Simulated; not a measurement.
# From PBEsol to G0W0: WSe2 (layers cut from the bulk crystal), part 3 of 3

How far does one-shot GW move the PBEsol gap of WSe2 (layers cut from the bulk crystal)?

PBEsol, then G0W0 on it, plane waves, PAW. Known limits of the many-body steps: finite bands, screening cutoff and k mesh; no spin-orbit coupling in G0W0; screening cutoff under 40 eV in some runs.

So far. Step 3 (The PBEsol band structure): Over mesh and path the gap is 0.929 eV, from k = Γ to k = (0.167, 0.167, 0.000). The least direct gap found is 1.716 eV, at k = (0.333, 0.333, 0.000). The program's warnings for this run: xc potential rough in thin density. Step 4 (One-shot GW): Over 5 of 7 irreducible mesh points the G0W0 gap is 1.261 eV, from k = Γ to k = (0.167, 0.167, 0.000). The PBEsol gap of this run on the mesh is 0.929 eV.

### Step 5. Spin-orbit coupling in PBEsol

This run has two-component orbitals with spin-orbit coupling.

This step: DFT, PBEsol with spin-orbit coupling, plane waves, PAW; PAW set soft_1.

input.yaml

```yaml
crystal:
  lattice:
    - [3.2337893724, 0.0, 0.0]
    - [-1.6168946862, 2.800543747, 0.0]
    - [0.0, 0.0, 54.8]
  atoms:
    - { symbol: Se, position: [0.3333333333, 0.6666666667, 0.3559884775] }
    - { symbol: W, position: [0.6666666667, 0.3333333333, 0.3866714842] }
    - { symbol: Se, position: [0.3333333333, 0.6666666667, 0.4173668767] }
    - { symbol: Se, position: [0.6666666667, 0.3333333333, 0.4693430122] }
    - { symbol: W, position: [0.3333333333, 0.6666666667, 0.5] }
    - { symbol: Se, position: [0.6666666667, 0.3333333333, 0.5306569878] }
    - { symbol: Se, position: [0.3333333333, 0.6666666667, 0.5826331233] }
    - { symbol: W, position: [0.6666666667, 0.3333333333, 0.6133285158] }
    - { symbol: Se, position: [0.3333333333, 0.6666666667, 0.6440115225] }
  periodic: [true, true, false]
kpoints:
  mp_grid: { grid: [6, 6, 1] }
  band_path:
    path:
      - [0.0, 0.0, 0.0]
      - [0.5, 0.0, 0.0]
      - [0.3333333333, 0.3333333333, 0.0]
      - [0.1666666667, 0.1666666667, 0.0]
    npoints: 1
hamiltonian:
  xc: pbesol
  pseudopotentials: { kind: paw_fr, paw: { folder: soft_1 }, xc_functional: pbe }
scf:
  occupations: { method: fermi_dirac, width: 0.02 }
  n_extra_bands: 14
magnetization:
  noncollinear: true
  spin_orbit: true
output:
  eigenvalues: true
  forces: true
  stress: true
```

On the command line:

```
$ dft run input.yaml --threads 2 --pin off --max-ram 92160MiB --backend cuda --events-out ev --progress --plain --runs-dir out --devices 1 --max-vram 13GiB
```

Numbers of over 12 decimals in the logs are rounded to 6 here.

The log of the run:

```text
[...]
GPUs: using 1 of 1 available (devices: 1).
[...]
non-collinear run that drives no moment, with spin-orbit: no starting moment large enough to seed its density (crystal.atoms[].spin), no starting occupations that ask for one, no magnetisation constraint and no magnetic field, so the semilocal B_xc is pinned to zero
[...]
GPU FFT provider: cuFFT
GPU libraries: cuBLAS 13.8.2, cuFFT 12.4.0, cuSOLVER 12.3.4
Crystal: 9 atoms, lattice volume = 496.289 Å³
Basis set: ecut = 420 eV, 9891 PW (Γ), exchange–correlation on 48×48×750 points (8 copies of the dense FFT grid, shifted against one another)
Bands: 152, of which v1, the nominal top of the filled ones, is band 138 counted from 1 (137 counted from 0)
Symmetry: 12 space group operations + 12 with time reversal
[...]
k-points: 7 of 36 (time reversal used)
Projection manifold: j_resolved (fully-relativistic pseudo-atomic orbitals)
[...]
GPU buffer pool allocated for 216000 grid points (all kernels)
[...]
SCF iter   1: F=—  HF=-63397.668535 eV  |F-HF|=—  |Δ(HF+E_count)|=         —  Δρ=2.08e-2  dr2=3.66e0  dr2_m=0.00e0 (ungated)  ethr=2.69e-3  |M|=0.00e0 ∫|m|=0.00e0 μB  |m|>n=0.0e0 m-floor=0.0e0 τ_xc=0.0e0  β_m=0.30  ⟨swp⟩=2.0  Hψ=8135  notcnv=0
[...]
spin=Noncollinear: Resta preconditioning applied to the charge; magnetization (m_x, m_y, m_z) channels mix plain (no charge-response kernel on spin).
[...]
site 5: m = (+0.0000, +0.0000, +0.0000) μB, |m| = 0.0000 μB  (R = 1.04 Å)
  site 6: m = (+0.0000, +0.0000, +0.0000) μB, |m| = 0.0000 μB  (R = 1.04 Å)
  site 7: m = (+0.0000, +0.0000, +0.0000) μB, |m| = 0.0000 μB  (R = 1.04 Å)
  site 8: m = (+0.0000, +0.0000, +0.0000) μB, |m| = 0.0000 μB  (R = 1.04 Å)
Free energy (F): -63396.579217 eV
[...]
Internal energy: -63396.579217 eV  (E = F + TS)
E sigma→0 (E₀):  -63396.579217 eV
Fermi energy:    -4.283284 eV
[...]
--- Forces (eV/Å), atoms counted from 1 ---
  atom   1  Se     0.00000000     0.00000000    -0.10219232
  atom   2  W      0.00000000    -0.00000000    -0.10198998
  atom   3  Se     0.00000000     0.00000000    -0.02859565
  atom   4  Se    -0.00000000    -0.00000000    -0.00127984
  atom   5  W      0.00000000     0.00000000     0.00000000
  atom   6  Se    -0.00000000    -0.00000000     0.00127984
  atom   7  Se     0.00000000     0.00000000     0.02859565
  atom   8  W      0.00000000    -0.00000000     0.10198998
  atom   9  Se     0.00000000     0.00000000     0.10219232
  max |Σ_I F_I| component: 1.08e-16 eV/Å
--- 2D stress c σ (N/m, compression-positive) ---
        6.652773       0.000000       0.000000
        0.000000       6.652773       0.000000
        0.000000       0.000000       0.000000
  P = ½ c Tr σ = 6.6528 N/m
--- Band table (eV; the first three rows and the last of 7) ---
  k-point 0: bands = [... 134 lower, -4.9815, -4.9815, -4.6970, -4.6970, -2.2005, -2.2005, -2.1627, -2.1627, ... 10 higher]
  k-point 1: bands = [... 134 lower, -5.5201, -5.5201, -5.4692, -5.4692, -3.0401, -3.0401, -2.8605, -2.8605, ... 10 higher]
  k-point 2: bands = [... 134 lower, -6.0831, -6.0831, -6.0102, -6.0102, -3.2028, -3.2028, -2.9604, -2.9604, ... 10 higher]
  k-point 6: bands = [... 134 lower, -5.3458, -4.9203, -4.8917, -4.8441, -3.3913, -3.3751, -3.3274, -3.2819, ... 10 higher]
[key lines of the parts left out:]
SCF converged after 12 iterations
Magnetization: |M| = 0.0000 μB,  M = (+0.0000, +0.0000, +0.0000) μB
```

The job ended after 14 s (1 × NVIDIA H100 80GB HBM3 (shared by 6 runs) with 2 threads of AMD EPYC 7R13 (Zen 3), shared host; peak memory 1.3 GiB).

This step gave:

| Quantity | Value |
| --- | --- |
| gap | 0.8588 eV |
| valence top at | Γ |
| conduction bottom at | k = (0.167, 0.167, 0.000) |
| least direct gap | 1.453 eV |
| cell height | 54.80 Å |
| thickness between outer atoms | 15.78 Å |
| ionisation potential (top face) | 4.697 eV |
| electron affinity (top face) | 3.838 eV |

Over mesh and listed points the gap is 0.859 eV, from k = Γ to k = (0.167, 0.167, 0.000). The least direct gap found is 1.453 eV, at k = (0.333, 0.333, 0.000). PBEsol+SOC against PBEsol: 0.859 − 0.929 = −0.070 eV, with the same mesh, set of files (read in its fully relativistic form for the spin-orbit run) and cutoff, and both edges at the same k points. The spin-orbit run sees mesh and listed points alone, so its gap is an upper bound: the coupling can move an edge off these points, the more so as this crystal has no centre of inversion, and the change over the zone, its sign included where it is small, is not known.

### Step 6. The runs together

Each gap is the least one over the points named; times are wall times on shared hosts, not benchmarks. A G0W0 time includes the run's own self-consistent start. Runs with listed points see these and the mesh alone, so an edge that moves elsewhere is missed. Rows marked * are further runs, not shown as steps, whose inputs differ from the G0W0 step on the same start in the columns given; solver thresholds can differ too.

```csv
level,mesh,"files, cutoff","bands summed, screening",points,gap (eV),valence top,conduction bottom,least direct gap (eV),time
PBEsol,6×6×1,"soft_1 PAW, 420 eV",-,mesh and path,0.929,Γ,"(0.167, 0.167, 0.000)",1.716,16 s
PBEsol+SOC,6×6×1,"soft_1 PAW, 420 eV",-,mesh and listed points,0.859,Γ,"(0.167, 0.167, 0.000)",1.453,14 s
G0W0@PBEsol*,6×6×1,"soft_1 PAW, 420 eV","332, 38 eV",5 of 7 irreducible mesh points,1.194,Γ,"(0.167, 0.167, 0.000)",2.251,34 s
G0W0@PBEsol,6×6×1,"soft_1 PAW, 420 eV","729, 70 eV",5 of 7 irreducible mesh points,1.261,Γ,"(0.167, 0.167, 0.000)",2.223,98 s
```

### Step 7. Outcome

- PBEsol gap over mesh and path: 0.929 eV, from k = Γ to k = (0.167, 0.167, 0.000)
- G0W0@PBEsol gap over 5 of 7 irreducible mesh points: 1.261 eV, from k = Γ to k = (0.167, 0.167, 0.000)
- PBEsol+SOC gap over mesh and listed points: 0.859 eV
- GW settings: 6×6×1 mesh, 660 empty bands, screening to 70 eV, PAW set soft_1 files
- known limits: finite bands, screening cutoff and k mesh; no spin-orbit coupling in G0W0; screening cutoff under 40 eV in some runs

**Reading.** Over 5 of 7 irreducible mesh points the G0W0 gap is 1.261 eV, from k = Γ to k = (0.167, 0.167, 0.000). The PBEsol gap of this run on the mesh is 0.929 eV. The two states that bound the G0W0 gap lie that far apart at the start, so the correction of the gap is 1.261 − 0.929 = +0.332 eV. The valence state moves by −4.646 − (−4.763) = +0.117 eV and the conduction state by −3.385 − (−3.834) = +0.449 eV, on the run's own scale; with 332 bands the edge states move by +0.476 and +0.741 eV, so the split between the edges depends on the bands and cutoff. Both edges that PBEsol shows over mesh and path lie at k points where levels were corrected. Levels at other points were not corrected, so a lower G0W0 gap elsewhere in the zone is not ruled out. From 332 bands and 38 eV to 729 bands and 70 eV the gap moves by 1.261 − 1.194 = +0.067 eV; bands and screening cutoff rise together, so their parts are not told apart. Two runs can't test a law of convergence, so the limit is not known. PBEsol+SOC against PBEsol: 0.859 − 0.929 = −0.070 eV, with the same mesh, set of files (read in its fully relativistic form for the spin-orbit run) and cutoff, and both edges at the same k points. The spin-orbit run sees mesh and listed points alone, so its gap is an upper bound: the coupling can move an edge off these points, the more so as this crystal has no centre of inversion, and the change over the zone, its sign included where it is small, is not known. What spin-orbit coupling does to the G0W0 levels was not computed, so no sum with the G0W0 gap is formed. The G0W0 runs are scalar-relativistic. No pair of G0W0 runs that differ in the mesh alone is shown (6×6×1 is a supercell whose nearest images lie 19 Å apart), so the error from the mesh is not known here. G0W0 is shown with one set of atomic data (soft_1 PAW), so the error from the files is not known here. A screening cutoff under 40 eV is crude: G0W0@PBEsol with 332 bands at 38 eV.

[Paths, hosts, dates, memory and timing lines, banners, echoed tables and standing remarks are left out of the program output.]

[Logs are printed without paths, hosts, clocks, repeated set-up lines and the standing remarks that a program may print on its own settings, such as how far it seeks lower states.]

[Runs of the session that timed out or met a known fault of the program may be left out.]

[Cells called generated may have been cut or substituted from an entry of the Crystallography Open Database or the Materials Project.]

[Hosts, paths, dates, database ids (printed as entryN), source tags and the programs' standing remarks are cut or masked in the printed files.]
